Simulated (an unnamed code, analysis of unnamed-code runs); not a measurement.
# Migration in AlGaN2 (P3m1): V_Al hop (3.1 Å), charge −3, part 3 of 3

Wanted: path and barrier of a jump of Al in AlGaN2 (P3m1) at charge −3. The case: V_Al hop (3.1 Å), in a cell of 72 host atoms with 1 Al taken out.

unnamed code; plane-wave PAW DFT, PBEsol; nudged elastic band between two relaxed defect structures at fixed charge in a uniform background.

So far: The starting structure; Relaxation of the start point, charge −3; Relaxation of the end point, charge −3.

### 4. Nudged elastic band, charge −3

3 movable images are laid between the ends on a pair-potential path, which keeps atoms from colliding in the first guess. Each image feels the true force across the path and a spring force along it. The highest image is set to climb to the top of the path.

This step: plane-wave PAW DFT, PBEsol; nudged elastic band between two relaxed defect structures at fixed charge in a uniform background.

The input, qm3_c72k1s.neb/input.yaml:

```yaml
crystal:
  lattice:
    - [9.44005648, 0.0, 0.0]
    - [-4.72002824, 8.17532872, 0.0]
    - [0.0, 0.0, 10.19263602]
  atoms:
    - { symbol: Al, position: [-0.00331693, -0.00582299, 0.50170347] }
    - { symbol: Ga, position: [0.22170308, 0.11115543, 0.25011397] }
    - { symbol: "N", position: [0.22250209, 0.11034792, 0.05713361] }
    - { symbol: "N", position: [0.00029673, 0.00067469, 0.31342412] }
    - { symbol: Al, position: [0.00018086, -0.00099174, 0.9991015] }
    - { symbol: Ga, position: [0.22126589, 0.11175507, 0.74529845] }
    - { symbol: "N", position: [0.22110301, 0.11158976, 0.5546463] }
    - { symbol: "N", position: [0.00017604, 0.0013472, 0.81488457] }
    - { symbol: Al, position: [1.741e-05, 0.33285165, 0.50045104] }
    - { symbol: Ga, position: [0.22311897, 0.44485453, 0.2498573] }
    - { symbol: "N", position: [0.22212171, 0.44382199, 0.05710098] }
    - { symbol: "N", position: [-0.0002396, 0.33303925, 0.31340957] }
    - { symbol: Al, position: [-1.5e-05, 0.33288366, 0.99936091] }
    - { symbol: Ga, position: [0.22293283, 0.44483723, 0.74797573] }
    - { symbol: "N", position: [0.22109582, 0.44338321, 0.55626594] }
    - { symbol: "N", position: [-0.00023929, 0.33315603, 0.81375932] }
    - { symbol: Al, position: [-0.00324818, 0.66839204, 0.50175618] }
    - { symbol: Ga, position: [0.22173896, 0.77723483, 0.25018891] }
    - { symbol: "N", position: [0.22258283, 0.77772736, 0.05716373] }
    - { symbol: "N", position: [0.00035187, 0.66609548, 0.31362785] }
    - { symbol: Al, position: [0.00030666, 0.66707447, 0.99906255] }
    - { symbol: Ga, position: [0.22119216, 0.77633907, 0.74526576] }
    - { symbol: "N", position: [0.22114361, 0.77503625, 0.55451745] }
    - { symbol: "N", position: [0.00018282, 0.66549197, 0.81486488] }
    - { symbol: Al, position: [0.33312854, -0.00030034, 0.50222251] }
    - { symbol: Ga, position: [0.55563567, 0.11117404, 0.25023127] }
    - { symbol: "N", position: [0.55507926, 0.11026726, 0.05717308] }
    - { symbol: "N", position: [0.33298871, -0.00015995, 0.31421266] }
    - { symbol: Al, position: [0.33322137, -0.00032756, 0.99869717] }
    - { symbol: Ga, position: [0.55655145, 0.11184597, 0.74528549] }
    - { symbol: "N", position: [0.55775292, 0.11165508, 0.55450525] }
    - { symbol: "N", position: [0.33299302, -9.895e-05, 0.81261421] }
    - { symbol: Al, position: [0.33853945, 0.33602552, 0.50171992] }
    - { symbol: Ga, position: [0.55671888, 0.44701496, 0.25237244] }
    - { symbol: "N", position: [0.55336355, 0.43907027, 0.05544478] }
    - { symbol: "N", position: [0.3321205, 0.33250844, 0.31346179] }
    - { symbol: Al, position: [0.33394713, 0.33274685, 0.99914507] }
    - { symbol: Ga, position: [0.55700795, 0.44784674, 0.7434475] }
    - { symbol: "N", position: [0.54440369, 0.421735, 0.56278319] }
    - { symbol: "N", position: [0.33169664, 0.33284383, 0.81493248] }
    - { symbol: Al, position: [0.33877171, 0.66864358, 0.50182216] }
    - { symbol: Ga, position: [0.55657751, 0.77628207, 0.25242343] }
    - { symbol: "N", position: [0.55329947, 0.77956966, 0.05551334] }
    - { symbol: "N", position: [0.33200538, 0.66615711, 0.31367733] }
    - { symbol: Al, position: [0.33388402, 0.6672425, 0.99915953] }
    - { symbol: Ga, position: [0.55678759, 0.77615285, 0.7435815] }
    - { symbol: "N", position: [0.54517324, 0.78758688, 0.56260395] }
    - { symbol: "N", position: [0.33155887, 0.6657346, 0.81495318] }
    - { symbol: Al, position: [0.664175, -0.00593822, 0.50185489] }
    - { symbol: Ga, position: [0.88798147, 0.10967214, 0.24984956] }
    - { symbol: "N", position: [0.88901255, 0.1107121, 0.05708278] }
    - { symbol: "N", position: [0.66664085, 0.00082721, 0.31372324] }
    - { symbol: Al, position: [0.66566159, -0.00096347, 0.99915236] }
    - { symbol: Ga, position: [0.88796785, 0.10990903, 0.74792902] }
    - { symbol: "N", position: [0.88941801, 0.11172064, 0.5562361] }
    - { symbol: "N", position: [0.66720849, 0.00143525, 0.81493573] }
    - { symbol: Al, position: [0.66445556, 0.33606926, 0.50179157] }
    - { symbol: Ga, position: [0.88814642, 0.44471831, 0.24989297] }
    - { symbol: "N", position: [0.88916045, 0.44368183, 0.05713382] }
    - { symbol: "N", position: [0.66678658, 0.33253174, 0.31365834] }
    - { symbol: Al, position: [0.66580661, 0.33264098, 0.99912086] }
    - { symbol: Ga, position: [0.88812638, 0.44471986, 0.74791866] }
[... 2 lines left out ...]
    - { symbol: Ga, position: [0.88591354, 0.77613153, 0.25217615] }
[... 2 lines left out ...]
    - { symbol: Al, position: [0.66662817, 0.66628551, 1.0072744] }
    - { symbol: Ga, position: [0.88532126, 0.77601593, 0.74348147] }
[... 2 lines left out ...]
total_charge: -3
basis:
  ecutwfc: 420
  xc_grid: 2
hamiltonian:
  xc: pbesol
kpoints:
  mp_grid: { grid: [1, 1, 1], shift: [0.25, 0.25, 0.25] }
scf:
  occupations: { method: fixed }
  max_iter: 120
output:
  forces: true
neb:
  images: 3
  f_tol: 0.04
  climbing: true
  initial_path: idpp
  max_iterations: 45
  order_check: false
  final_atoms:
    - { symbol: Al, position: [-0.00029628, -0.00029854, 0.50224137] }
    - { symbol: Ga, position: [0.22219236, 0.11109888, 0.25023553] }
[... 2 lines left out ...]
    - { symbol: Al, position: [-0.0002051, -0.0003812, 0.9987241] }
    - { symbol: Ga, position: [0.2231105, 0.11171491, 0.74531843] }
[... 2 lines left out ...]
    - { symbol: Al, position: [0.00509994, 0.33603358, 0.50172206] }
    - { symbol: Ga, position: [0.22329062, 0.44696484, 0.25236922] }
[... 2 lines left out ...]
    - { symbol: Al, position: [0.00049178, 0.33267992, 0.9991557] }
    - { symbol: Ga, position: [0.22347541, 0.44758973, 0.74341128] }
[... 2 lines left out ...]
    - { symbol: Al, position: [0.00530203, 0.66862568, 0.5018269] }
    - { symbol: Ga, position: [0.22316748, 0.77618349, 0.25250388] }
[... 2 lines left out ...]
    - { symbol: Al, position: [0.00044228, 0.66720848, 0.99918642] }
    - { symbol: Ga, position: [0.22332706, 0.77608894, 0.743534] }
[... 2 lines left out ...]
    - { symbol: Al, position: [0.33075083, -0.00592779, 0.50185179] }
    - { symbol: Ga, position: [0.5545326, 0.10966325, 0.24981938] }
[... 2 lines left out ...]
    - { symbol: Al, position: [0.33220048, -0.00104113, 0.99916779] }
    - { symbol: Ga, position: [0.55454882, 0.10985504, 0.74796121] }
[... 2 lines left out ...]
    - { symbol: Al, position: [0.33103399, 0.33602538, 0.50177616] }
    - { symbol: Ga, position: [0.55469869, 0.44468493, 0.24986746] }
[... 2 lines left out ...]
    - { symbol: Al, position: [0.33235348, 0.33256569, 0.99911204] }
    - { symbol: Ga, position: [0.55470725, 0.4446556, 0.74792513] }
[... 2 lines left out ...]
    - { symbol: Al, position: [0.66339962, 0.66834789, 0.50177058] }
    - { symbol: Ga, position: [0.55236078, 0.77605455, 0.25237016] }
[... 2 lines left out ...]
    - { symbol: Al, position: [0.33316566, 0.66623935, 1.00709146] }
    - { symbol: Ga, position: [0.55180603, 0.77587335, 0.74339712] }
[... 2 lines left out ...]
    - { symbol: Al, position: [0.66333898, -0.00573641, 0.50174493] }
    - { symbol: Ga, position: [0.88822991, 0.11107488, 0.25012999] }
[... 2 lines left out ...]
    - { symbol: Al, position: [0.66670862, -0.00111474, 0.99913618] }
    - { symbol: Ga, position: [0.88774364, 0.11166137, 0.74537731] }
[... 2 lines left out ...]
    - { symbol: Al, position: [0.66656364, 0.33279872, 0.50044115] }
    - { symbol: Ga, position: [0.88967105, 0.44479423, 0.24982857] }
    - { symbol: "N", position: [0.88871583, 0.44379579, 0.05709458] }
    - { symbol: "N", position: [0.66633116, 0.33302266, 0.31340436] }
    - { symbol: Al, position: [0.66655333, 0.33285092, 0.99936289] }
    - { symbol: Ga, position: [0.88953703, 0.44486692, 0.74795502] }
    - { symbol: "N", position: [0.88768911, 0.44338834, 0.55625252] }
    - { symbol: "N", position: [0.66630538, 0.33308252, 0.81372807] }
    - { symbol: Ga, position: [0.8882684, 0.77717648, 0.25022281] }
    - { symbol: "N", position: [0.88917076, 0.77772821, 0.05714394] }
    - { symbol: "N", position: [0.66691025, 0.66604835, 0.31362093] }
    - { symbol: Al, position: [0.66681923, 0.6670424, 0.99910948] }
    - { symbol: Ga, position: [0.88769769, 0.77626998, 0.74532601] }
    - { symbol: "N", position: [0.88779453, 0.77507305, 0.55453782] }
    - { symbol: "N", position: [0.66669921, 0.6654344, 0.8148772] }
```

Command:

```sh
dft run input.yaml --threads 4 --pin off --max-ram 14131MiB --backend cpu --events-out ev --progress --plain --runs-dir out
```

Numbers of over 12 decimals in the logs are rounded to 6 here.

Output:

```text
[...]
Warning: neb: disabling space-group detection — the band's intermediate images generally break the endpoint symmetry, so the full k-mesh is solved, and no spatial operation symmetrises the density, except that a semilocal band can use its path's symmetry [...]
[...]
parallel-image band execution: 3 concurrent image workers
NEB image 0
Crystal: 71 atoms, lattice volume = 786.622 Å³
Basis set: ecut = 420 eV, 15335 PW (Γ), exchange–correlation on 128×128×144 points (8 copies of the dense FFT grid, shifted against one another)
Bands: 305, of which v1, the nominal top of the filled ones, is band 234 counted from 1 (233 counted from 0)
Symmetry: 1 space group operations
k-points: 1
[...]
SCF iter   1: F=—  HF=-89960.829336 eV  |F-HF|=—  |Δ(HF+E_count)|=         —  Δρ=3.00e-2  dr2=5.49e0  ethr=1.77e-3  ⟨swp⟩=5.0  Hψ=1004  notcnv=0  defer=69
[...]
SCF iter  11: F=-89958.725486 eV  HF=-89958.725486 eV  |F-HF|=1.11e-9  |Δ(HF+E_count)|=   7.31e-8  Δρ=1.59e-6  dr2=2.57e-8  ethr=2.14e-11  ⟨swp⟩=4.0  Hψ=991  notcnv=0
SCF 1 converged in 11 iterations: F = -89958.725486 eV  dr2 = 2.57e-8
[...]
NSCF: frozen V_eff on 1 k-points
NEB image 4
SCF iter   1: F=—  HF=-89960.830232 eV  |F-HF|=—  |Δ(HF+E_count)|=         —  Δρ=3.00e-2  dr2=5.49e0  ethr=1.77e-3  ⟨swp⟩=5.0  Hψ=1004  notcnv=0  defer=69
[...]
SCF iter  11: F=-89958.725560 eV  HF=-89958.725560 eV  |F-HF|=1.57e-9  |Δ(HF+E_count)|=   7.16e-8  Δρ=1.59e-6  dr2=2.60e-8  ethr=2.14e-11  ⟨swp⟩=4.0  Hψ=991  notcnv=0
SCF 2 converged in 11 iterations: F = -89958.725560 eV  dr2 = 2.60e-8
[...]
NEB end point (image 0): max|allowed force component| = 1.209e-2 eV/Å (the criterion of neb.relax_end_points is 1.000e-2)
NEB end point (image 4): max|allowed force component| = 6.604e-3 eV/Å (the criterion of neb.relax_end_points is 1.000e-2)
NEB image 1
SCF iter   1: F=—  HF=-89958.007183 eV  |F-HF|=—  |Δ(HF+E_count)|=         —  Δρ=3.01e-2  dr2=5.64e0  ethr=1.77e-3  ⟨swp⟩=5.0  Hψ=1004  notcnv=0  defer=69
[...]
SCF iter  11: F=-89955.875222 eV  HF=-89955.875222 eV  |F-HF|=5.41e-9  |Δ(HF+E_count)|=   5.77e-8  Δρ=1.42e-6  dr2=1.86e-8  ethr=2.14e-11  ⟨swp⟩=4.0  Hψ=989  notcnv=0
SCF 3 converged in 11 iterations: F = -89955.875222 eV  dr2 = 1.86e-8
NEB image 2
SCF iter   1: F=—  HF=-89956.191138 eV  |F-HF|=—  |Δ(HF+E_count)|=         —  Δρ=3.05e-2  dr2=6.03e0  ethr=1.77e-3  ⟨swp⟩=5.0  Hψ=1005  notcnv=0  defer=68
[...]
SCF iter  10: F=-89953.955771 eV  HF=-89953.955771 eV  |F-HF|=1.70e-8  |Δ(HF+E_count)|=   4.47e-7  Δρ=3.03e-6  dr2=7.86e-8  ethr=2.14e-11  ⟨swp⟩=3.0  Hψ=1231  notcnv=0
SCF 4 converged in 10 iterations: F = -89953.955771 eV  dr2 = 7.86e-8
NEB image 3
SCF iter   1: F=—  HF=-89958.021911 eV  |F-HF|=—  |Δ(HF+E_count)|=         —  Δρ=3.01e-2  dr2=5.66e0  ethr=1.77e-3  ⟨swp⟩=5.0  Hψ=1005  notcnv=0  defer=69
[...]
SCF iter  11: F=-89955.884766 eV  HF=-89955.884766 eV  |F-HF|=5.02e-9  |Δ(HF+E_count)|=   5.76e-8  Δρ=1.42e-6  dr2=1.89e-8  ethr=2.14e-11  ⟨swp⟩=4.0  Hψ=989  notcnv=0
SCF 5 converged in 11 iterations: F = -89955.884766 eV  dr2 = 1.89e-8
NEB iter   1: max|band force component| = 6.742e0 eV/Å  barrier→ = 4.7697 eV  barrier← = 4.7698 eV  Δτ_max = 0.1974 Å  (54 SCF iters)
[... from here on, the SCF cycles and remarks between the steps are left out ...]
NEB iter   2: max|band force component| = 3.729e0 eV/Å  barrier→ = 2.8969 eV  barrier← = 2.8970 eV  Δτ_max = 0.2000 Å  (27 SCF iters)
NEB iter   3: max|band force component| = 2.374e0 eV/Å  barrier→ = 2.1841 eV  barrier← = 2.1842 eV  Δτ_max = 0.1238 Å  (27 SCF iters)
NEB iter   4: max|band force component| = 1.495e0 eV/Å  barrier→ = 2.2186 eV  barrier← = 2.2186 eV  Δτ_max = 0.0658 Å  (24 SCF iters)
NEB iter   5: max|band force component| = 3.266e-1 eV/Å  barrier→ = 2.1118 eV  barrier← = 2.1119 eV  CI = image 2  Δτ_max = 0.0262 Å  (24 SCF iters)
NEB iter   6: max|band force component| = 1.541e-1 eV/Å  barrier→ = 2.1034 eV  barrier← = 2.1035 eV  CI = image 2  Δτ_max = 0.0279 Å  (20 SCF iters)
NEB iter   7: max|band force component| = 4.518e-2 eV/Å  barrier→ = 2.0991 eV  barrier← = 2.0991 eV  CI = image 2  Δτ_max = 0.0110 Å  (19 SCF iters)
NEB iter   8: max|band force component| = 1.672e-2 eV/Å  barrier→ = 2.0987 eV  barrier← = 2.0988 eV  CI = image 2  Δτ_max = 0.0000 Å  (18 SCF iters)
SCF converged after 6 iterations
Free energy (F): -89956.626805 eV
[...]
Internal energy: -89956.626805 eV  (E = F + TS)
E sigma→0 (E₀):  -89956.626805 eV
Fermi energy:    9.609744 eV
[...]
--- Forces (eV/Å), atoms counted from 1 ---
  atom   1  Al    -0.00149357     0.00227060    -0.00658927
  atom   2  Ga    -0.00358312     0.00072061    -0.00034945
  [... 12 atoms left out ...]
  atom  15  N     -0.00343918     0.00890791    -0.00180757
  [... 17 atoms left out ...]
  atom  33  Al     0.01189784    -0.00102496    -0.01472871
  [... 5 atoms left out ...]
  atom  39  N      0.00149065    -0.00012625     0.01212135
  [... 1 atom left out ...]
  atom  41  Al     0.02034486     0.00034302    -0.00304450
  atom  42  Ga     0.01477889    -0.00331096    -0.00250735
  [... 1 atom left out ...]
  atom  44  N     -0.01088964    -0.00168405     0.00328401
  [... 1 atom left out ...]
  atom  46  Ga     0.00294452    -0.00873092     0.01417372
  atom  47  N     -0.00140231     0.00209786    -0.00780851
  [... 1 atom left out ...]
  atom  49  Al     0.00174002    -0.00084469    -0.00909495
  [... 17 atoms left out ...]
  atom  67  N      0.00320629     0.00652666    -0.00444553
  [... 4 atoms left out ...]
  max |Σ_I F_I| component: 4.23e-5 eV/Å
--- Band table (eV) ---
[...]
this run last wrote the band of iteration 8 to <dir>
--- NEB band (5 images, 8 band iterations, 213 SCF iterations) ---
  forward barrier  = 2.098681 eV
  backward barrier = 2.098755 eV
  climbing image's point = of an order that was not read
  energies are F+E_penalty+E_count in eV, relative to image 0
  image     s (Å)  Δ vs image 0  max|band force component| (eV/Å)
      0    0.0000      0.000000                                 —
      1    0.9043      1.456997                          1.221e-2
  *   2    1.8085      2.098681                          1.672e-2
      3    2.7321      1.479388                          1.158e-2
      4    3.6556     -0.000074                                 —
  climbing-image geometry (image 2):
  cell:  # Å, volume = 786.6224 Å³
    - [9.44005648, 0.0, 0.0]
    - [-4.72002824, 8.17532872, 0.0]
    - [0.0, 0.0, 10.19263602]
  atoms:
    - { symbol: Al, position: [-0.008822, -0.009813, 0.504512] }
    - { symbol: Ga, position: [0.216554, 0.100511, 0.249749] }
    - { symbol: N, position: [0.220404, 0.107020, 0.057361] }
    - { symbol: N, position: [-0.004431, -0.002850, 0.315658] }
    - { symbol: Al, position: [-0.003370, -0.004155, 1.001886] }
    - { symbol: Ga, position: [0.219233, 0.106085, 0.749598] }
    - { symbol: N, position: [0.215602, 0.097888, 0.559019] }
    - { symbol: N, position: [-0.002882, -0.000783, 0.816883] }
    - { symbol: Al, position: [0.014143, 0.346200, 0.500570] }
    - { symbol: Ga, position: [0.225093, 0.443665, 0.248173] }
    - { symbol: N, position: [0.223142, 0.442472, 0.055391] }
    - { symbol: N, position: [0.003222, 0.336981, 0.313134] }
    - { symbol: Al, position: [0.002289, 0.334875, 0.997153] }
    - { symbol: Ga, position: [0.229401, 0.450067, 0.740572] }
    - { symbol: N, position: [0.236618, 0.440791, 0.551281] }
    - { symbol: N, position: [0.004641, 0.337936, 0.811375] }
    - { symbol: Al, position: [0.003699, 0.673261, 0.505834] }
    - { symbol: Ga, position: [0.227378, 0.769227, 0.264129] }
    - { symbol: N, position: [0.223485, 0.775340, 0.064176] }
    - { symbol: N, position: [-0.000836, 0.665481, 0.316026] }
    - { symbol: Al, position: [0.000934, 0.668369, 1.004490] }
    - { symbol: Ga, position: [0.222397, 0.775643, 0.741775] }
    - { symbol: N, position: [0.217069, 0.780000, 0.559596] }
    - { symbol: N, position: [0.000658, 0.668517, 0.819663] }
    - { symbol: Al, position: [0.332093, -0.009785, 0.504586] }
    - { symbol: Ga, position: [0.555649, 0.114050, 0.250840] }
    - { symbol: N, position: [0.556278, 0.112987, 0.057528] }
    - { symbol: N, position: [0.334227, -0.002787, 0.315706] }
    - { symbol: Al, position: [0.332637, -0.003985, 1.001891] }
    - { symbol: Ga, position: [0.555529, 0.114283, 0.746131] }
    - { symbol: N, position: [0.558670, 0.121272, 0.555069] }
    - { symbol: N, position: [0.334685, -0.000551, 0.816907] }
    - { symbol: Al, position: [0.321069, 0.308329, 0.501457] }
    - { symbol: Ga, position: [0.551395, 0.443387, 0.248420] }
    - { symbol: N, position: [0.553379, 0.442187, 0.055555] }
    - { symbol: N, position: [0.327912, 0.323257, 0.312767] }
    - { symbol: Al, position: [0.331877, 0.330125, 0.997564] }
    - { symbol: Ga, position: [0.553590, 0.449680, 0.740465] }
    - { symbol: N, position: [0.537910, 0.439570, 0.551496] }
    - { symbol: N, position: [0.331850, 0.330991, 0.813452] }
    - { symbol: Al, position: [0.475307, 0.621906, 0.471282] }
    - { symbol: Ga, position: [0.559876, 0.786705, 0.237912] }
    - { symbol: N, position: [0.558523, 0.782735, 0.048843] }
    - { symbol: N, position: [0.347784, 0.661308, 0.312981] }
    - { symbol: Al, position: [0.332995, 0.666431, 0.999124] }
    - { symbol: Ga, position: [0.557806, 0.782862, 0.745951] }
    - { symbol: N, position: [0.569706, 0.803328, 0.566768] }
    - { symbol: N, position: [0.334203, 0.667133, 0.815559] }
    - { symbol: Al, position: [0.669888, 0.006453, 0.501690] }
    - { symbol: Ga, position: [0.891238, 0.114165, 0.250757] }
[...]
- { symbol: Al, position: [0.669306, 0.005091, 0.997354] }
    - { symbol: Ga, position: [0.891441, 0.114296, 0.746127] }
[...]
- { symbol: Al, position: [0.665840, 0.346058, 0.500651] }
    - { symbol: Ga, position: [0.889410, 0.445730, 0.250093] }
    - { symbol: N, position: [0.888554, 0.442866, 0.056883] }
    - { symbol: N, position: [0.666938, 0.336867, 0.313163] }
    - { symbol: Al, position: [0.666179, 0.334722, 0.997259] }
    - { symbol: Ga, position: [0.891069, 0.449126, 0.748466] }
    - { symbol: N, position: [0.890240, 0.446062, 0.556937] }
    - { symbol: N, position: [0.666378, 0.337711, 0.811530] }
    - { symbol: Ga, position: [0.874163, 0.768869, 0.264491] }
    - { symbol: N, position: [0.885826, 0.775177, 0.064297] }
    - { symbol: N, position: [0.645405, 0.660486, 0.313201] }
    - { symbol: Al, position: [0.666909, 0.666169, 0.999190] }
    - { symbol: Ga, position: [0.885623, 0.775389, 0.741669] }
    - { symbol: N, position: [0.898225, 0.780549, 0.559667] }
    - { symbol: N, position: [0.665454, 0.666760, 0.815621] }
```

It took 7.1 min on 4 threads of Arm Neoverse V1, shared host; peak memory 3.7 GiB; 22 min of CPU time.

The column dr2 measures how far the density is from self-consistency, as an energy; F and HF (Harris–Foulkes) agree once it is small.

Images along the path:

```csv
image,path (Å),energy (eV),"Al41: x, y, z (Å)"
0,0.000,0.0000,"0.042, 5.466, 5.115"
1,0.904,1.4570,"0.730, 5.255, 4.951"
2,1.809,2.0987,"1.552, 5.084, 4.804"
3,2.732,1.4794,"2.397, 5.239, 4.949"
4,3.656,-0.0001,"3.108, 5.464, 5.114"
```

Numbers from this step:

```yaml
free_energy: -89956.6268 eV
barrier_forward: 2.099 eV
barrier_backward: 2.099 eV
end_less_start: -7.40e-5 eV
hop_length: 3.066 Å
```

Track of the atom that was set to move:

```csv
image,x (Å),y (Å),z (Å),nearest neighbour,distance (Å)
0,0.042,5.466,5.115,N,1.804
1,0.73,5.255,4.951,N,1.758
2,1.552,5.084,4.804,N,1.774
3,2.397,5.239,4.949,N,1.754
4,3.108,5.464,5.114,N,1.8
```

The band met its tolerance of 0.04 eV/Å after 8 iterations, with image 2 on top (the start counts as 0). Al41, which moves farthest between the ends, has 4 N at 1.80 to 1.92 Å nearest at the start and 1 N at 1.77 Å at the top.

### 5. What came out

```
barrier forward                         : 2.10 eV
barrier backward                        : 2.10 eV
end less start                          : 0.00 eV
hop length                              : 3.07 Å
band iterations, as the log counts them : 8
```

The top of the band lies 2.10 eV above the start and 2.10 eV above the end, which are alike in energy and neighbours. With an assumed prefactor of 1e13 per second it gives one hop a second along this one path at about 810 K; whether such hops link up through the crystal wasn't checked. The order of the top as a saddle was not checked for all atoms, so a bent path could be lower. No image-charge correction is applied; it largely cancels along a path if the charge stays localised alike. Keep in mind: one k-point off the zone centre stands for the whole zone.

[Logs are printed without paths, hosts, clocks, repeated set-up lines and the standing remarks that a program may print on its own settings, such as how far it seeks lower states.]

[Hosts, paths, dates, database ids (printed as entryN), source tags and the programs' standing remarks are cut or masked in the printed files.]
